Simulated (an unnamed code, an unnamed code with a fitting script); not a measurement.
# Volume and stiffness of Al2O3 (Corundum) on a ladder of methods

Do cheaper functionals agree with RPA on volume and stiffness of Al2O3 (Corundum)?

Main program and level: unnamed code; density functionals and EXX+RPA, plane waves.

## (1) The structure

Symmetry: R-3c, No. 167, trigonal system. Conventional cell: a = 4.760 Å, b = 4.760 Å, c = 12.996 Å, α = 90.00°, β = 90.00°, γ = 120.00°. Nearest to Al lie 6 O at 1.86 to 1.97 Å. O has 4 Al at 1.86 to 1.97 Å nearest. Farther neighbours and most contacts between anions are not listed.

Geometry: measured (diffraction), cell scaled evenly, ions relaxed with r2SCAN. The runs that relaxed it are not among those shown. The program's search for lower electronic states was switched off, so nothing shows that the state found is the lowest. The default PAW set here is soft_2. Its files were made with PBE.

## (2) Energy LDA

This step: DFT, LDA, plane waves, PAW.

input.yaml

```yaml
crystal:
  lattice:
    - [2.38025, 1.3742379782, 4.3318666667]
    - [-2.38025, 1.3742379782, 4.3318666667]
    - [0.0, -2.7484759565, 4.3318666667]
  atoms:
    - { symbol: Al, position: [0.3519521927, 0.3519521927, 0.3519521927] }
    - { symbol: Al, position: [0.1480478073, 0.1480478073, 0.1480478073] }
    - { symbol: Al, position: [0.6480478073, 0.6480478073, 0.6480478073] }
    - { symbol: Al, position: [0.8519521927, 0.8519521927, 0.8519521927] }
    - { symbol: O, position: [0.5563111599, 0.9436888401, 0.25] }
    - { symbol: O, position: [0.25, 0.5563111599, 0.9436888401] }
    - { symbol: O, position: [0.9436888401, 0.25, 0.5563111599] }
    - { symbol: O, position: [0.4436888401, 0.0563111599, 0.75] }
    - { symbol: O, position: [0.75, 0.4436888401, 0.0563111599] }
    - { symbol: O, position: [0.0563111599, 0.75, 0.4436888401] }
kpoints:
  mp_grid: { grid: [6, 6, 6] }
hamiltonian:
  xc: lda
scf:
  occupations: { method: fixed }
  n_extra_bands: 7
  lower_state_search: "off"
  convergence: { dr2_threshold: 1.0e-09 }
output:
  eigenvalues: true
basis:
  ecutwfc: 650
```

The run is started by

```
dft run input.yaml --threads 20 --pin off --max-ram 73728MiB --backend cpu --events-out ev --progress --plain --runs-dir out
```

Numbers of over 12 decimals in the logs are rounded to 6 here.

Log:

```text
scf.n_extra_bands = 7 over 24 filled bands (N_el = 48.0): the run solves 31 bands
Engine: dft, aarch64-unknown-linux-gnu
Pseudopotentials: kind: paw
Pseudopotential: Al, paw, valence charge 3, recommended cutoff 420 eV (normal), Al.paw
Pseudopotential: O, paw, valence charge 6, recommended cutoff 420 eV (normal), O.paw
Functional definition: SPW92
  exchange = slater_x
  correlation = pw_c
Crystal: 10 atoms, lattice volume = 85.018 Å³
Basis set: ecut = 650 eV, 3235 PW (Γ)
Bands: 31, of which v1, the nominal top of the filled ones, is band 24 counted from 1 (23 counted from 0)
Symmetry: 12 space group operations
Space group: R-3c (ITA 167), of the structure as read, at distance tolerance 4.4e-5 Å
k-points: 32 of 216
Non-local potential: Al, projectors of the file, l = 0: 2, l = 1: 2, l = 2: 1
Non-local potential: O, projectors of the file, l = 0: 2, l = 1: 2, l = 2: 1
PAW form: soft (Blöchl's): semilocal exchange-correlation on the pseudo side does not see the compensation charge
PAW frozen core: Al, regenerated for the run's functional, and the local potential with it (the file was generated under x = pbe(κ = 0.804, μ = 0.219515), c = pbe(β = 0.066725))
PAW frozen core: O, regenerated for the run's functional, and the local potential with it (the file was generated under x = pbe(κ = 0.804, μ = 0.219515), c = pbe(β = 0.066725))
PAW one-centre angular grid: Al, 110 points (default); XC on 64 Gauss nodes
PAW one-centre angular grid: O, 110 points (default); XC on 64 Gauss nodes
Initial density: superposition of atomic densities (neutral atoms: chi_scale 0, normalization atom), corrected by the library's trained network
Initial wavefunctions: pseudopotential atomic-orbital guess
Functional: x = slater, c = lda
SCF iter   1: F=—  HF=-5399.944321 eV  |F-HF|=—  |Δ(HF+E_count)|=         —  Δρ=1.70e-2  dr2=2.13e-1  ethr=1.77e-3  ⟨swp⟩=5.5  Hψ=4115  notcnv=0  defer=138
preconditioner: auto → Resta (q_TF=auto, 2.480 Å⁻¹)  ε∞=3.9  [insulator: Δε(μ)=6.029 eV  Ē_g=16.509 eV  n_scr=20 (ndim 8)  ℏωp=27.9 eV  f_vac=0.000  ε∞_Penn≈3.9]
SCF iter   2: F=—  HF=-5399.880647 eV  |F-HF|=—  |Δ(HF+E_count)|=   6.37e-2  Δρ=4.32e-3  dr2=6.27e-3  ethr=4.44e-4  ⟨swp⟩=2.3  Hψ=1816  notcnv=0  defer=157
SCF iter   3: F=—  HF=-5399.878772 eV  |F-HF|=—  |Δ(HF+E_count)|=   1.88e-3  Δρ=2.07e-3  dr2=1.77e-3  ethr=1.31e-5  ⟨swp⟩=2.3  Hψ=1197  notcnv=0  defer=160
SCF iter   4: F=—  HF=-5399.878073 eV  |F-HF|=—  |Δ(HF+E_count)|=   6.99e-4  Δρ=1.46e-4  dr2=1.12e-5  ethr=3.69e-6  ⟨swp⟩=2.9  Hψ=1608  notcnv=0  defer=160
SCF iter   5: F=—  HF=-5399.878073 eV  |F-HF|=—  |Δ(HF+E_count)|=   3.65e-7  Δρ=1.76e-5  dr2=2.05e-7  ethr=2.33e-8  ⟨swp⟩=2.0  Hψ=1602  notcnv=0  defer=136
SCF iter   6: F=—  HF=-5399.878087 eV  |F-HF|=—  |Δ(HF+E_count)|=   1.44e-5  Δρ=2.60e-6  dr2=6.04e-9  ethr=4.28e-10  ⟨swp⟩=2.8  Hψ=1791  notcnv=0  defer=110
SCF iter   7: F=-5399.878087 eV  HF=-5399.878087 eV  |F-HF|=2.91e-11  |Δ(HF+E_count)|=   1.36e-9  Δρ=4.50e-7  dr2=1.83e-10  ethr=2.08e-12  ⟨swp⟩=12.6  Hψ=4289  notcnv=0
SCF 1 converged in 7 iterations: F = -5399.878087 eV  dr2 = 1.83e-10
[...]
SCF converged after 7 iterations
Free energy (F): -5399.878087 eV
Harris-Foulkes:  -5399.878087 eV  (|F-HF|=2.91e-11)
Internal energy: -5399.878087 eV  (E = F + TS)
E sigma→0 (E₀):  -5399.878087 eV
Fermi energy:    7.387198 eV
--- Per-component energies (eV) ---
  E_band       = 52.285743
  E_kinetic    = 1174.536968
  E_local      = -1978.435824  (includes V_loc(G=0)·N_el)
  E_nonlocal   = 339.642940
  E_hartree    = 724.932015
  E_xc         = -603.584051
  E_vxc        = -691.375480  (∫ρ·V_xc dr)
  E_paw        = -2660.554833  (= ΣΔE_a)
  E_vpaw       = -241.949911  (= ΣTr[D̂ρ^β])
  E_aug_tail   = 0.002785  (compensation charges beyond the density's cutoff)
  E_ewald      = -2397.222482
  E_core_change = 0.804395  (= ΣΔE_core)
  E_smearing   = -0.000000  (= −TS)
  E_closure    = -0.000000  (closes the sum)
  Σ components = -5399.878087   (vs F -5399.878087, Δ=0.00e0)
--- Band table (eV; the first three rows and the last of 32) ---
  k-point 0: bands = [... 20 lower, 6.8945, 7.3544, 7.3544, 7.3872, 13.5587, 16.3615, 17.9236, 18.7442, ... 3 higher]
  k-point 1: bands = [... 20 lower, 6.7013, 7.0459, 7.3138, 7.3387, 14.1786, 16.8642, 17.5147, 18.3647, ... 3 higher]
  k-point 2: bands = [... 20 lower, 6.5394, 6.8404, 7.1630, 7.2037, 15.4650, 17.0148, 17.3365, 17.7582, ... 3 higher]
  k-point 31: bands = [... 20 lower, 7.0132, 7.0132, 7.0132, 7.0132, 15.9454, 15.9454, 18.2341, 18.2341, ... 3 higher]
```

Run time: 3.8 s. Hardware: 20 threads of Arm Neoverse V2, shared host; peak memory 0.94 GiB; 11 s of CPU time.

Total energy -5399.8781 eV.

## (3) Energy PBE

This step: DFT, PBE, plane waves, PAW.

input.yaml: that of step 2 with these lines changed.

```diff
@@ -19,3 +19,3 @@
 hamiltonian:
-  xc: lda
+  xc: pbe
 scf:
```

Log:

```text
[...]
Crystal: 10 atoms, lattice volume = 85.018 Å³
Basis set: ecut = 650 eV, 3235 PW (Γ)
Bands: 31, of which v1, the nominal top of the filled ones, is band 24 counted from 1 (23 counted from 0)
Symmetry: 12 space group operations
[...]
k-points: 32 of 216
[...]
--- Band table (eV; the first three rows and the last of 32) ---
  k-point 0: bands = [... 20 lower, 7.2502, 7.7060, 7.7060, 7.7424, 13.9705, 16.8976, 18.5224, 19.2894, ... 3 higher]
  k-point 1: bands = [... 20 lower, 7.0602, 7.3997, 7.6658, 7.6929, 14.5999, 17.4037, 18.0847, 18.9703, ... 3 higher]
  k-point 2: bands = [... 20 lower, 6.9003, 7.1979, 7.5173, 7.5587, 15.9124, 17.5749, 17.9174, 18.2769, ... 3 higher]
  k-point 31: bands = [... 20 lower, 7.3695, 7.3695, 7.3695, 7.3695, 16.4267, 16.4267, 18.8812, 18.8812, ... 3 higher]
[key lines of the parts left out:]
SCF converged after 7 iterations
Free energy (F): -5569.587849 eV
Fermi energy:    7.742353 eV
```

Wall time 4.8 s (20 threads); peak memory 0.95 GiB.

Total energy -5569.5878 eV.

## (4) Energy PBE-D3(BJ)

This step: DFT, PBE with D3(BJ) dispersion, plane waves, PAW.

input.yaml: that of step 3 with these lines changed.

```diff
@@ -20,2 +20,3 @@
   xc: pbe
+  dispersion: d3bj
 scf:
```

Log:

```text
[...]
Crystal: 10 atoms, lattice volume = 85.018 Å³
Basis set: ecut = 650 eV, 3235 PW (Γ)
Bands: 31, of which v1, the nominal top of the filled ones, is band 24 counted from 1 (23 counted from 0)
Symmetry: 12 space group operations
[...]
k-points: 32 of 216
[...]
--- Band table (eV; the first three rows and the last of 32) ---
  k-point 0: bands = [... 20 lower, 7.2502, 7.7060, 7.7060, 7.7424, 13.9705, 16.8976, 18.5224, 19.2894, ... 3 higher]
  k-point 1: bands = [... 20 lower, 7.0602, 7.3997, 7.6658, 7.6929, 14.5999, 17.4037, 18.0847, 18.9703, ... 3 higher]
  k-point 2: bands = [... 20 lower, 6.9003, 7.1979, 7.5173, 7.5587, 15.9124, 17.5749, 17.9174, 18.2769, ... 3 higher]
  k-point 31: bands = [... 20 lower, 7.3695, 7.3695, 7.3695, 7.3695, 16.4267, 16.4267, 18.8812, 18.8812, ... 3 higher]
[key lines of the parts left out:]
SCF converged after 7 iterations
Free energy (F): -5571.955727 eV
Fermi energy:    7.742353 eV
```

The job ended after 4 s (20 threads; peak memory 0.96 GiB; 10 s of CPU time).

Total energy -5571.9557 eV.

## (5) Energy r2SCAN

The meta-GGA depends on the orbitals through the kinetic-energy density, which usually opens the gap somewhat.

This step: DFT, r2SCAN, plane waves, PAW.

input.yaml: that of step 4 with these lines changed.

```diff
@@ -19,4 +19,3 @@
 hamiltonian:
-  xc: pbe
-  dispersion: d3bj
+  xc: r2scan
 scf:
```

Log:

```text
[...]
Crystal: 10 atoms, lattice volume = 85.018 Å³
Basis set: ecut = 650 eV, 3235 PW (Γ), exchange–correlation on 180×180×180 points (64 copies of the dense FFT grid, shifted against one another)
Bands: 31, of which v1, the nominal top of the filled ones, is band 24 counted from 1 (23 counted from 0)
Symmetry: 12 space group operations
[...]
k-points: 32 of 216
[...]
--- Band table (eV; the first three rows and the last of 32) ---
  k-point 0: bands = [... 20 lower, 6.8176, 7.2896, 7.2896, 7.3388, 14.4641, 17.4649, 19.2874, 19.9530, ... 3 higher]
  k-point 1: bands = [... 20 lower, 6.6278, 6.9826, 7.2476, 7.2825, 15.0924, 17.9827, 18.7887, 19.5284, ... 3 higher]
  k-point 2: bands = [... 20 lower, 6.4645, 6.7700, 7.0957, 7.1418, 16.4340, 18.2172, 18.5007, 18.9088, ... 3 higher]
  k-point 31: bands = [... 20 lower, 6.9432, 6.9432, 6.9432, 6.9432, 16.9554, 16.9554, 19.5221, 19.5221, ... 3 higher]
[key lines of the parts left out:]
SCF converged after 9 iterations
Free energy (F): -5590.648016 eV
Fermi energy:    7.338787 eV
```

Wall time 6.9 s (20 threads); peak memory 1.3 GiB.

Total energy -5590.6480 eV.

## (6) Energy r2SCAN+rVV10

This step: DFT, r2SCAN with rVV10, plane waves, PAW.

input.yaml: that of step 5 with these lines changed.

```diff
@@ -20,2 +20,3 @@
   xc: r2scan
+  dispersion: rvv10
 scf:
```

Log:

```text
[...]
Crystal: 10 atoms, lattice volume = 85.018 Å³
Basis set: ecut = 650 eV, 3235 PW (Γ), exchange–correlation on 192×192×192 points (64 copies of the dense FFT grid, shifted against one another)
Bands: 31, of which v1, the nominal top of the filled ones, is band 24 counted from 1 (23 counted from 0)
Symmetry: 12 space group operations
[...]
k-points: 32 of 216
[...]
--- Band table (eV; the first three rows and the last of 32) ---
  k-point 0: bands = [... 20 lower, 6.8081, 7.2819, 7.2819, 7.3311, 14.4110, 17.4108, 19.2620, 19.9110, ... 3 higher]
  k-point 1: bands = [... 20 lower, 6.6173, 6.9733, 7.2397, 7.2747, 15.0418, 17.9304, 18.7563, 19.4626, ... 3 higher]
  k-point 2: bands = [... 20 lower, 6.4543, 6.7603, 7.0871, 7.1336, 16.3856, 18.1742, 18.4428, 18.8666, ... 3 higher]
  k-point 31: bands = [... 20 lower, 6.9348, 6.9348, 6.9348, 6.9348, 16.9022, 16.9022, 19.4653, 19.4653, ... 3 higher]
[key lines of the parts left out:]
SCF converged after 8 iterations
Free energy (F): -5587.488991 eV
Fermi energy:    7.331129 eV
```

It took 14 s on 20 threads; peak memory 1.5 GiB.

Total energy -5587.4890 eV.

## (7) Energy r2SCAN-D4

This step: DFT, r2SCAN with D4 dispersion, plane waves, PAW.

input.yaml: that of step 6 with these lines changed.

```diff
@@ -20,3 +20,3 @@
   xc: r2scan
-  dispersion: rvv10
+  dispersion: d4
 scf:
```

Log:

```text
[...]
Crystal: 10 atoms, lattice volume = 85.018 Å³
Basis set: ecut = 650 eV, 3235 PW (Γ), exchange–correlation on 180×180×180 points (64 copies of the dense FFT grid, shifted against one another)
Bands: 31, of which v1, the nominal top of the filled ones, is band 24 counted from 1 (23 counted from 0)
Symmetry: 12 space group operations
[...]
k-points: 32 of 216
[...]
--- Band table (eV; the first three rows and the last of 32) ---
  k-point 0: bands = [... 20 lower, 6.8176, 7.2896, 7.2896, 7.3388, 14.4641, 17.4649, 19.2874, 19.9530, ... 3 higher]
  k-point 1: bands = [... 20 lower, 6.6278, 6.9826, 7.2476, 7.2825, 15.0924, 17.9827, 18.7887, 19.5284, ... 3 higher]
  k-point 2: bands = [... 20 lower, 6.4645, 6.7700, 7.0957, 7.1418, 16.4340, 18.2172, 18.5007, 18.9088, ... 3 higher]
  k-point 31: bands = [... 20 lower, 6.9432, 6.9432, 6.9432, 6.9432, 16.9554, 16.9554, 19.5221, 19.5221, ... 3 higher]
[key lines of the parts left out:]
SCF converged after 9 iterations
Free energy (F): -5591.678959 eV
Fermi energy:    7.338787 eV
```

Elapsed: 8.1 s, on 20 threads; peak memory 1.3 GiB.

Total energy -5591.6790 eV.

## (8) Energy HSE06

The screened hybrid is the usual rung above semilocal functionals: a quarter of exact exchange, cut off beyond a few ångström.

This step: DFT, HSE06, plane waves, PAW.

input.yaml: that of step 7 with these lines changed.

```diff
@@ -17,6 +17,5 @@
 kpoints:
-  mp_grid: { grid: [6, 6, 6] }
+  mp_grid: { grid: [3, 3, 3] }
 hamiltonian:
-  xc: r2scan
-  dispersion: d4
+  xc: hse06
 scf:
```

Log:

```text
[...]
davidson cushion auto → on  (no smearing: the cushion is to keep the highest requested band from converging to the state above it; pin scf.eigensolver.cushion to override)
Crystal: 10 atoms, lattice volume = 85.018 Å³
Basis set: ecut = 650 eV, 3235 PW (Γ)
Bands: 31, of which v1, the nominal top of the filled ones, is band 24 counted from 1 (23 counted from 0)
Symmetry: 12 space group operations
[...]
k-points: 6 of 27
[...]
Fermi energy:    6.461699 eV
[...]
--- Band table (eV; the first three rows and the last of 6) ---
  k-point 0: bands = [... 20 lower, 5.8724, 6.4115, 6.4115, 6.4617, 14.5557, 17.5194, 19.3398, 20.0409, ... 3 higher]
  k-point 1: bands = [... 20 lower, 5.5245, 5.8339, 6.1882, 6.2425, 16.5821, 18.2786, 18.6063, 19.0681, ... 3 higher]
  k-point 2: bands = [... 20 lower, 5.3681, 5.6883, 6.0499, 6.0854, 16.9635, 18.5484, 18.5814, 19.4013, ... 3 higher]
  k-point 5: bands = [... 20 lower, 5.3494, 5.5056, 5.7542, 5.7696, 18.0669, 18.3038, 18.7182, 19.1209, ... 3 higher]
[key lines of the parts left out:]
Free energy (F): -5571.024457 eV
```

Run time: 27 s. Hardware: 20 threads; peak memory 1.4 GiB; 46 s of CPU time.

Total energy -5571.0245 eV.

## (9) Energy HSE06-D3(BJ)

This step: DFT, HSE06 with D3(BJ) dispersion, plane waves, PAW.

input.yaml: that of step 8 with these lines changed.

```diff
@@ -20,2 +20,3 @@
   xc: hse06
+  dispersion: d3bj
 scf:
```

Log:

```text
[...]
Crystal: 10 atoms, lattice volume = 85.018 Å³
Basis set: ecut = 650 eV, 3235 PW (Γ)
Bands: 31, of which v1, the nominal top of the filled ones, is band 24 counted from 1 (23 counted from 0)
Symmetry: 12 space group operations
[...]
k-points: 6 of 27
[...]
SCF iter   1: F=—  HF=-5572.211574 eV  |F-HF|=—  |Δ(HF+E_count)|=         —  Δρ=1.76e-3  dr2=8.94e-4  ethr=1.77e-3  ⟨swp⟩=8.8  Hψ=1019  notcnv=0
[...]
Fermi energy:    6.461699 eV
[...]
--- Band table (eV; the first three rows and the last of 6) ---
  k-point 0: bands = [... 20 lower, 5.8724, 6.4115, 6.4115, 6.4617, 14.5557, 17.5194, 19.3398, 20.0409, ... 3 higher]
  k-point 1: bands = [... 20 lower, 5.5245, 5.8339, 6.1882, 6.2425, 16.5821, 18.2786, 18.6063, 19.0681, ... 3 higher]
  k-point 2: bands = [... 20 lower, 5.3681, 5.6883, 6.0499, 6.0854, 16.9635, 18.5484, 18.5814, 19.4013, ... 3 higher]
  k-point 5: bands = [... 20 lower, 5.3494, 5.5056, 5.7542, 5.7696, 18.0669, 18.3038, 18.7182, 19.1209, ... 3 higher]
[key lines of the parts left out:]
Free energy (F): -5573.648430 eV
```

The job ended after 23 s (20 threads; peak memory 1.4 GiB).

Total energy -5573.6484 eV.

[end of part 1 of 2]

[Paths, hosts, dates, memory and timing lines, banners, echoed tables and standing remarks are left out of the program output.]

[Logs are printed without paths, hosts, clocks, repeated set-up lines and the standing remarks that a program may print on its own settings, such as how far it seeks lower states.]

[Runs of the session that timed out or met a known fault of the program may be left out.]

[Hosts, paths, dates, database ids (printed as entryN), source tags and the programs' standing remarks are cut or masked in the printed files.]
